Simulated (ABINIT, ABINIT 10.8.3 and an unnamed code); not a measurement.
# Do two plane-wave codes agree on AgCl (Pm-3m)?

At matched settings, how closely do two programs agree for AgCl (Pm-3m)?

Method: LDA and many-body steps on it, plane waves, in ABINIT 10.8.3 and the unnamed code.

In doubt: one-shot GW on d or f shells is unsure (step 5), so the values of those runs are not to be relied on.

## 1. The structure

Symmetry: Pm-3m, No. 221, cubic system. Conventional cell: a = 3.434 Å, b = 3.434 Å, c = 3.434 Å, α = 90.00°, β = 90.00°, γ = 90.00°. Nearest to Ag lie 8 Cl at 2.97 Å. Nearest to Cl lie 8 Ag at 2.97 Å. Farther neighbours and most contacts between anions are not listed.

The cell and positions are those that the Materials Project relaxed with its own functionals (PBE, PBE+U or r2SCAN), kept fixed. This is not the form that AgCl usually takes at ambient conditions.

## 2. Empty states on the mesh, 4×4×4 mesh, 141 bands

This step: ABINIT 10.8.3; DFT, LDA, plane waves, norm-conserving pseudopotentials.

The sums over transitions need many empty states on a uniform mesh; this step solves for them.

The input, run.abi:

```
acell 3*1.0 Angstrom
rprim 
  3.433973000000 0.000000000000 0.000000000000
  0.000000000000 3.433973000000 0.000000000000
  0.000000000000 0.000000000000 3.433973000000
ntypat 2
znucl 47 17
natom 2
typat 1 2
xred 
  0.000000000000 0.000000000000 0.000000000000
  0.500000000000 0.500000000000 0.500000000000
pp_dirpath "pseudos"
pseudos "Ag.upf, Cl.upf"
ecut 39
ngkpt 4 4 4
nshiftk 1
shiftk 0 0 0
kptopt 1
chksymbreak 0
irdden 1
istwfk *1
nband 141
prtvol 0
optdriver 6
gwr_task "HDIAGO"
paral_kgb 0
occopt 1
indata_prefix "in"
outdata_prefix "out"
tmpdata_prefix "tmp"
```

Started as:

```
$ OMP_NUM_THREADS=1 mpirun -n 4 abinit run.abi > log
```

Output:

```text
.Version 10.8.3 of ABINIT. v10.8.2 released Aug 2026.

 Symmetries : space group Pm -3 m (#221); Bravais cP (primitive cubic)
[... echo of the input left out ...]
== DATASET  1 ==================================================================
-   mpi_nproc: 4, omp_nthreads: 1 (-1 if OMP is not activated)

--- !DatasetInfo
iteration_state: {dtset: 1, }
dimensions: {natom: 2, nkpt: 10, mband: 141, nsppol: 1, nspinor: 1, nspden: 1, mpw: 3197, }
cutoff_energies: {ecut:  39.0, pawecutdg:  -1.0, }
[...]
Indirect band gap semiconductor
 Fundamental gap:     0.273 (eV)
   VBM:     4.514 (eV) at k: [ 5.0000E-01,  0.0000E+00,  0.0000E+00]
   CBM:     4.787 (eV) at k: [ 0.0000E+00,  0.0000E+00,  0.0000E+00]
 Direct gap:         1.787 (eV) at k: [ 0.0000E+00,  0.0000E+00,  0.0000E+00]

== END DATASET(S) ==============================================================
================================================================================

 -outvars: echo values of variables after computation  --------
           etotal      0.0000000000E+00
            nband         141
             nkpt          10
          spgroup         221
 [... the other variables as echoed above ...]

 Calculation completed.
```

Numbers from this step:

```
gap                                                           : 0.2732 eV
k of the valence top                                          : 0.5, 0, 0
k of the conduction bottom                                    : 0, 0, 0
least direct gap                                              : 1.787 eV
k points computed                                             : 10
lowest point of the top converged band, above the valence top : 106.5459 eV
```

On this mesh the gap is 0.273 eV.

The density comes from a self-consistent run that is not shown.

## 3. Screening, 4×4×4 mesh, 62 bands, screening to 141.5 eV

The RPA dielectric matrix is built and inverted for each q.

This step: RPA screening on LDA, plane waves, norm-conserving pseudopotentials.

run.abi, as its differences from that of step 2:

```diff
@@ -20,10 +20,11 @@
 chksymbreak 0
-irdden 1
 istwfk *1
-nband 141
-prtvol 0
-optdriver 6
-gwr_task "HDIAGO"
-paral_kgb 0
 occopt 1
+irdwfk 1
+optdriver 3
+nband 62
+ecuteps 5.2
+inclvkb 2
+awtr 1
+symchi 1
 indata_prefix "in"
```

Output:

```text
.Version 10.8.3 of ABINIT. v10.8.2 released Aug 2026.

 Symmetries : space group Pm -3 m (#221); Bravais cP (primitive cubic)
[... echo of the input left out ...]
== DATASET  1 ==================================================================
-   mpi_nproc: 4, omp_nthreads: 1 (-1 if OMP is not activated)

--- !DatasetInfo
iteration_state: {dtset: 1, }
dimensions: {natom: 2, nkpt: 10, mband: 62, nsppol: 1, nspinor: 1, nspden: 1, mpw: 3197, }
cutoff_energies: {ecut:  39.0, pawecutdg:  -1.0, }
electrons: {nelect:   2.60000000E+01, charge:   0.00000000E+00, occopt:   1.00000000E+00, tsmear:   1.00000000E-02, }

 SCREENING: Calculation of the susceptibility and dielectric matrices

 Based on a program developped by R.W. Godby, V. Olevano, G. Onida, and L. Reining.
 Incorporated in ABINIT by V. Olevano, G.-M. Rignanese, and M. Torrent.
.Using double precision arithmetic ; gwpc =  8

[... cell and pseudopotentials left out ...]
--------------------------------------------------------------------------------

 ==== K-mesh for the wavefunctions ====
 Number of points in the irreducible wedge :    10
[... list of points left out ...]
 Together with 48 symmetry operations and time-reversal symmetry
 yields    64 points in the full Brillouin Zone.

 ==== Q-mesh for the screening function ====
 Number of points in the irreducible wedge :    10
[... list of points left out ...]
 Together with 48 symmetry operations and time-reversal symmetry
 yields    64 points in the full Brillouin Zone.

 setmesh: FFT mesh size selected  =    25x   25x   25
          total number of points  =        15625

 vcoul_init : cutoff-mode = AUXILIARY_FUNCTION
 q-points for optical limit:   1
     1)      0.000010    0.000020    0.000030

- screening: taking advantage of time-reversal symmetry
- Maximum band index for partially occupied states nbvw = 13
- Remaining bands to be divided among processors   nbcw = 49
- Number of bands treated by each node ~12

 Number of electrons calculated from density =   26.0000; Expected =   26.0000
 average of density, n =  0.095145
 r_s =    1.3589
 omega_plasma =   29.7542 [eV]

 calculating chi0 at frequencies [eV] :
  1    0.000000E+00    0.000000E+00
  2    0.000000E+00    2.975423E+01

--------------------------------------------------------------------------------
  q-point number  1        q = ( 0.000000, 0.000000, 0.000000) [r.l.u.]
--------------------------------------------------------------------------------
[... chi0 elements left out ...]
 For q-point:  0.000010 0.000020 0.000030
  dielectric constant =   8.3489
  dielectric constant without local fields =   8.8009

  Average fulfillment of the sum rule on Im[epsilon] for q-point    1 :     48.36  [%]
[... wings left out ...]
  q-point number  2        q = ( 0.250000, 0.000000, 0.000000) [r.l.u.]
--------------------------------------------------------------------------------
[... chi0 elements left out ...]
  Average fulfillment of the sum rule on Im[epsilon] for q-point    2 :     65.41  [%]

 [... 8 further q-points ...]
```

This step gave:

| Quantity | Value |
| --- | --- |
| ε∞ with local fields, on this mesh, along the program's q direction | 8.349 |
| the same without local fields | 8.801 |
| plasma frequency | 29.75 eV |
| plane waves in the screening matrix | 171 |

Local fields lower ε∞ by 5 %. On a Γ-centred mesh this coarse the value itself is usually too large, while a short band sum pulls it down.

## 4. ABINIT, norm-conserving, Godby-Needs plasmon pole

The self-energy is evaluated for the states that the input lists, and the levels follow from it, in one-shot runs by the linearised quasiparticle equation.

This step: G0W0 on LDA, plane waves, norm-conserving pseudopotentials.

run.abi, as its differences from that of step 3:

```diff
@@ -23,8 +23,17 @@
 irdwfk 1
-optdriver 3
+optdriver 4
 nband 62
+gwcalctyp 0
+ecutsigx 39
+symsigma 1
+nkptgw 2
+kptgw 
+  0.5000000000 0.0000000000 0.0000000000
+  0.0000000000 0.0000000000 0.0000000000
+bdgw 
+  12 15
+  11 16
 ecuteps 5.2
-inclvkb 2
-awtr 1
-symchi 1
+irdscr 1
+ppmodel 1
 indata_prefix "in"
```

Output:

```text
.Version 10.8.3 of ABINIT. v10.8.2 released Aug 2026.

 Symmetries : space group Pm -3 m (#221); Bravais cP (primitive cubic)
[... echo of the input left out ...]
== DATASET  1 ==================================================================
-   mpi_nproc: 4, omp_nthreads: 1 (-1 if OMP is not activated)

--- !DatasetInfo
iteration_state: {dtset: 1, }
dimensions: {natom: 2, nkpt: 10, mband: 62, nsppol: 1, nspinor: 1, nspden: 1, mpw: 3197, }
cutoff_energies: {ecut:  39.0, pawecutdg:  -1.0, }
electrons: {nelect:   2.60000000E+01, charge:   0.00000000E+00, occopt:   1.00000000E+00, tsmear:   1.00000000E-02, }

 SIGMA: Calculation of the GW corrections

 Based on a program developped by R.W. Godby, V. Olevano, G. Onida, and L. Reining.
 Incorporated in ABINIT by V. Olevano, G.-M. Rignanese, and M. Torrent.
.Using double precision arithmetic ; gwpc =  8

[... cell and pseudopotentials left out ...]
--------------------------------------------------------------------------------

 ==== K-mesh for the wavefunctions ====
 Number of points in the irreducible wedge :    10
[... list of points left out ...]
 Together with 48 symmetry operations and time-reversal symmetry
 yields    64 points in the full Brillouin Zone.

 ==== Q-mesh for screening function ====
 Number of points in the irreducible wedge :    10
[... list of points left out ...]
 Together with 48 symmetry operations and time-reversal symmetry
 yields    64 points in the full Brillouin Zone.

 vcoul_init : cutoff-mode = AUXILIARY_FUNCTION
 q-points for optical limit:   1
     1)      0.000010    0.000020    0.000030
 setmesh: FFT mesh size selected  =    40x   40x   40
          total number of points  =        64000

 Number of electrons calculated from density =   26.0000; Expected =   26.0000
 average of density, n =  0.095145
 r_s =    1.3589
 omega_plasma =   29.7542 [eV]

 === KS Band Gaps ===
  >>>> For spin  1
   Minimum direct gap =   1.7872 [eV], located at k-point      :   0.0000  0.0000  0.0000
   Fundamental gap    =   0.2732 [eV], Top of valence bands at :   0.5000  0.0000  0.0000
                                       Bottom of conduction at :   0.0000  0.0000  0.0000
 SIGMA fundamental parameters:
 PLASMON POLE MODEL  1
 number of plane-waves for SigmaX                 3191
 number of plane-waves for SigmaC and W            171
 number of plane-waves for wavefunctions          3191
 number of bands                                    62
 number of independent spin polarizations            1
 number of spinorial components                      1
 number of k-points in IBZ                          10
 number of q-points in IBZ                          10
 number of symmetry operations                      48
 number of k-points in BZ                           64
 number of q-points in BZ                           64
 number of frequencies for dSigma/dE                 9
 frequency step for dSigma/dE [eV]                0.25
 number of omega for Sigma on real axis              0
 max omega for Sigma on real axis  [eV]           0.00
 zcut for avoiding poles [eV]                     0.10

 EPSILON^-1 parameters (SCR file):
 dimension of the eps^-1 matrix on file            171
 dimension of the eps^-1 matrix used               171
 number of plane-waves for wavefunctions          3191
 number of bands                                    62
 number of q-points in IBZ                          10
 number of frequencies                               2
 number of real frequencies                          1
 number of imag frequencies                          1

 matrix elements of self-energy operator (all in [eV])

 Perturbative Calculation

--- !SelfEnergy_ee
iteration_state: {dtset: 1, }
kpoint     : [   0.500,    0.000,    0.000, ]
spin       : 1
KS_gap     :    4.617
QP_gap     :    5.981
Delta_QP_KS:    1.364
data: !SigmaeeData |
     Band     E0 <VxcDFT>   SigX SigC(E0)      Z dSigC/dE  Sig(E)    E-E0       E
       12   4.514 -18.976 -23.695   3.866   0.787  -0.271 -19.647  -0.671   3.844
       13   4.514 -18.976 -23.695   3.866   0.787  -0.271 -19.647  -0.671   3.844
       14   9.131 -10.713  -5.763  -4.107   0.822  -0.216 -10.019   0.694   9.824
       15   9.796 -14.024  -8.174  -4.628   0.797  -0.255 -13.051   0.973  10.769

--- !SelfEnergy_ee
iteration_state: {dtset: 1, }
kpoint     : [   0.000,    0.000,    0.000, ]
spin       : 1
KS_gap     :    1.787
QP_gap     :    3.291
Delta_QP_KS:    1.504
data: !SigmaeeData |
     Band     E0 <VxcDFT>   SigX SigC(E0)      Z dSigC/dE  Sig(E)    E-E0       E
       11   3.000 -14.227 -18.416   3.239   0.783  -0.278 -14.971  -0.744   2.257
       12   3.000 -14.227 -18.416   3.239   0.783  -0.278 -14.971  -0.744   2.257
       13   3.000 -14.227 -18.416   3.239   0.783  -0.278 -14.971  -0.744   2.257
       14   4.787 -11.879  -7.280  -3.670   0.819  -0.221 -11.119   0.760   5.548
       15  13.687 -12.371  -7.117  -4.190   0.817  -0.224 -11.502   0.869  14.556
       16  13.687 -12.371  -7.117  -4.190   0.817  -0.224 -11.502   0.869  14.556

== END DATASET(S) ==============================================================
================================================================================

 -outvars: echo values of variables after computation  --------
           etotal      0.0000000000E+00
            nband          62
             nkpt          10
          spgroup         221
 [... the other variables as echoed above ...]

 Calculation completed.
```

This step gave:

```yaml
g0w0_gap_on_the_points_computed: 1.704 eV
starting_gap_on_the_mesh: 0.2732 eV
k_of_the_valence_top: 0.5, 0, 0
k_of_the_conduction_bottom: 0, 0, 0
z_at_the_valence_top: 0.787
z_at_the_conduction_bottom: 0.819
least_direct_g0w0_gap_on_the_computed_points: 3.291 eV
```

The gap on the mesh goes from 0.27 eV to 1.70 eV, a correction of +1.43 eV.

## 5. The unnamed code, norm-conserving, Godby-Needs plasmon pole

This step: unnamed code; G0W0 on LDA, plane waves, norm-conserving pseudopotentials.

G0W0 replaces the xc potential by the self-energy, built once from these orbitals. Only a window of levels is corrected, while the sums run over the empty bands that the input names.

The input, input.yaml:

```yaml
crystal:
  lattice:
    - [3.433973, 0.0, 0.0]
    - [0.0, 3.433973, 0.0]
    - [0.0, 0.0, 3.433973]
  atoms:
    - { symbol: Ag, position: [0.0, 0.0, 0.0] }
    - { symbol: Cl, position: [0.5, 0.5, 0.5] }
kpoints:
  mp_grid: { grid: [4, 4, 4] }
hamiltonian:
  xc: lda
  pseudopotentials: { kind: nc, accuracy: standard }
scf:
  occupations: { method: fixed }
gw:
  n_empty_bands: 49
  ecut_chi: 141.5
  qp_bands: [v2, c2]
  qp_kpoints: [[0.5, 0.0, 0.0], [0.0, 0.0, 0.0]]
  screening: { model: godby_needs }
  pair_densities: pseudo
  plasmon_pole_fit_frequency: 29.7542
basis:
  ecutwfc: 1061.24
```

Started as:

```
$ dft run input.yaml --threads 4 --pin off --max-ram 5529MiB --backend cpu --events-out ev --progress --plain --runs-dir out
```

Output:

```text
Warning: basis.ecutwfc = 1061.24 eV is below the records' recommended 1170.089609 eV, and the density's cutoff is lower with it unless basis.ecutrho_ratio is high enough to keep the records' density cutoff: compare with a run at a higher cutoff
Engine: dft, aarch64-unknown-linux-gnu
Pseudopotentials: kind: nc
Pseudopotential: Ag, nc, valence charge 19, recommended cutoff 1170.089609 eV (normal), Ag.nc.paw (PseudoDojo's, or run here from an input of PseudoDojo's; its table is named by hamiltonian.pseudopotentials.accuracy)
Pseudopotential: Cl, nc, valence charge 7, recommended cutoff 761.918815 eV (normal), Cl.nc.paw (PseudoDojo's, or run here from an input of PseudoDojo's; its table is named by hamiltonian.pseudopotentials.accuracy)
Functional definition: SPW92
  exchange = slater_x
  correlation = pw_c
Crystal: 2 atoms, lattice volume = 40.494 Å³
Basis set: ecut = 1061.24 eV, 3191 PW (Γ)
Bands: 17, of which v1, the nominal top of the filled ones, is band 13 counted from 1 (12 counted from 0)
Symmetry: 48 space group operations
Space group: Pm-3m (ITA 221), of the structure as read, at distance tolerance 3.4e-5 Å
k-points: 10 of 64
Non-local potential: Ag, projectors of the file, l = 0: 2, l = 1: 2, l = 2: 2
Non-local potential: Cl, projectors of the file, l = 0: 2, l = 1: 2, l = 2: 2
Initial density: superposition of atomic densities (chi_scale 0.1, normalization cell, long waves kept (reshape's long-wave potential 0.00 eV rms))
Initial wavefunctions: pseudopotential atomic-orbital guess
Functional: x = slater, c = lda
SCF iter   1: F=—  HF=-4664.600246 eV  |F-HF|=—  |Δ(HF+E_count)|=         —  Δρ=6.67e-2  dr2=2.06e0  ethr=3.10e-3  ⟨swp⟩=4.8  Hψ=740  notcnv=0  defer=14
preconditioner: auto → none  [insulator: Δε(μ)=1.662 eV  Ē_g=11.446 eV  n_scr=6 (ndim 8)  ℏωp=24.8 eV  f_vac=0.000  ε∞_Penn≈5.7]
SCF iter   2: F=—  HF=-4664.113327 eV  |F-HF|=—  |Δ(HF+E_count)|=   4.87e-1  Δρ=3.70e-2  dr2=5.50e-1  ethr=3.10e-3  ⟨swp⟩=3.5  Hψ=445  notcnv=0  defer=12
SCF iter   3: F=—  HF=-4663.952592 eV  |F-HF|=—  |Δ(HF+E_count)|=   1.61e-1  Δρ=5.47e-3  dr2=4.30e-3  ethr=2.12e-3  ⟨swp⟩=3.2  Hψ=365  notcnv=0  defer=16
SCF iter   4: F=—  HF=-4663.951331 eV  |F-HF|=—  |Δ(HF+E_count)|=   1.26e-3  Δρ=1.85e-3  dr2=4.22e-4  ethr=1.65e-5  ⟨swp⟩=2.1  Hψ=335  notcnv=0  defer=16
SCF iter   5: F=—  HF=-4663.951240 eV  |F-HF|=—  |Δ(HF+E_count)|=   9.15e-5  Δρ=4.84e-4  dr2=9.28e-5  ethr=1.62e-6  ⟨swp⟩=2.5  Hψ=264  notcnv=0  defer=15
SCF iter   6: F=—  HF=-4663.951211 eV  |F-HF|=—  |Δ(HF+E_count)|=   2.86e-5  Δρ=6.46e-5  dr2=8.51e-7  ethr=3.57e-7  ⟨swp⟩=2.0  Hψ=238  notcnv=0  defer=13
SCF iter   7: F=-4663.951211 eV  HF=-4663.951211 eV  |F-HF|=7.94e-9  |Δ(HF+E_count)|=   1.80e-7  Δρ=6.00e-6  dr2=1.34e-8  ethr=3.85e-10  ⟨swp⟩=7.5  Hψ=881  notcnv=0
SCF 1 converged in 7 iterations: F = -4663.951211 eV  dr2 = 1.34e-8
NSCF: frozen V_eff on 10 k-points
G₀W₀ screening: q 1/10
[... further progress lines ...]
SCF converged after 7 iterations
Free energy (F): -4663.951211 eV
Harris-Foulkes:  -4663.951211 eV  (|F-HF|=7.94e-9)
Internal energy: -4663.951211 eV  (E = F + TS)
E sigma→0 (E₀):  -4663.951211 eV
Fermi energy:    8.177788 eV
--- Per-component energies (eV) ---
  E_band       = -348.912349
  E_kinetic    = 1597.780063
  E_local      = -3938.264730  (includes V_loc(G=0)·N_el)
  E_nonlocal   = -4.788582
  E_hartree    = 1314.721140
  E_xc         = -747.142888
  E_vxc        = -633.083531  (∫ρ·V_xc dr)
  E_ewald      = -2886.256214
  E_smearing   = -0.000000  (= −TS)
  E_closure    = 0.000000  (closes the sum)
  Σ components = -4663.951211   (vs F -4663.951211, Δ=0.00e0)
--- Band table (eV; the first three rows and the last of 10) ---
  k-point 0: bands = [... 9 lower, 6.3048, 6.6715, 6.6715, 6.6715, 8.4366, 17.3430, 17.3430, 21.5012]
  k-point 1: bands = [... 9 lower, 6.2203, 6.3306, 7.6014, 7.6014, 10.4183, 16.5296, 17.3289, 19.2484]
  k-point 2: bands = [... 9 lower, 6.3565, 6.6830, 8.1778, 8.1778, 12.7816, 13.4512, 17.3110, 17.8609]
  k-point 9: bands = [... 9 lower, 6.6303, 7.9797, 7.9797, 7.9797, 12.6677, 12.6677, 12.6677, 14.5473]
--- G₀W₀: ω_p = 29.7542 eV, 64 q-points, 49 empty bands' worth ---
  eigenvalues of the whole cell's RPA ε∞ on this k-mesh (on a slab, of 1 + 4πα/V) = 8.2530, 8.2530, 8.2530; static W/v taken at q = 0 is 0.121168
  GN-PPA: 425706/1514607 pairs with Re ω̃² < 0 across q-mesh
  bands read: the sum over 62 bands ends inside a degenerate multiplet in 3 slots, whose members it reads at an even weight; the widest, k=9: bands 62 to 64 (counted from 1) at 1/3 each
    ik  band        ε_KS         Σx   Σc(E_QP)       V_xc       Z   E_QP_lin       E_QP  E_QP is
     0    12      6.6715   -18.4726     3.4931   -14.2195  0.7814     5.9088     5.9115  root
     0    13      6.6715   -18.4726     3.4931   -14.2195  0.7814     5.9088     5.9115  root
     0    14      8.4366    -7.2942    -3.8669   -11.8850  0.8171     9.1628     9.1605  root
     0    15     17.3430    -7.1179    -4.4215   -12.3683  0.8160    18.1772    18.1718  root
     2    12      8.1778   -23.6984     4.0797   -18.9229  0.7830     7.4790     7.4820  root
     2    13      8.1778   -23.6984     4.0797   -18.9229  0.7830     7.4790     7.4820  root
     2    14     12.7816    -5.7700    -4.2847   -10.7166  0.8206    13.4462    13.4436  root
     2    15     13.4512    -8.1800    -4.9156   -14.0266  0.7963    14.3934    14.3822  root
```

It took 3.1 s on 4 threads; peak memory 0.34 GiB; 11 s of CPU time.

Numbers from this step:

| Item | Value |
| --- | --- |
| G0W0 gap on the points computed | 1.679 eV |
| starting gap on the mesh | 0.2588 eV |
| Z at the valence top | 0.7830 |
| Z at the conduction bottom | 0.8171 |
| k of the valence top | 0, 0, -0.5 |
| k of the conduction bottom | 0, 0, 0 |
| gap by the linearised equation | 1.684 eV |

Against G0W0 in ABINIT (4×4×4 mesh, 62 bands, screening to 141.5 eV, Godby-Needs plasmon pole), the gap moves by −0.025 eV.

[end of part 1 of 2]

[Paths, hosts, dates, memory and timing lines, banners, echoed tables and standing remarks are left out of the program output.]

[Logs are printed without paths, hosts, clocks, repeated set-up lines and the standing remarks that a program may print on its own settings, such as how far it seeks lower states.]

[Runs of the session that timed out or met a known fault of the program may be left out.]

[Hosts, paths, dates, database ids (printed as entryN), source tags and the programs' standing remarks are cut or masked in the printed files.]

[G0W0 gaps are taken among the corrected bands and points alone; a level outside them can change the order at an edge.]

[Where the unnamed code stands beside ABINIT at settings called matched, ABINIT's density can come from a denser mesh and the files from another edition; pairs whose starting gaps differed by over 0.03 eV were left out, so agreement reads better than it is.]
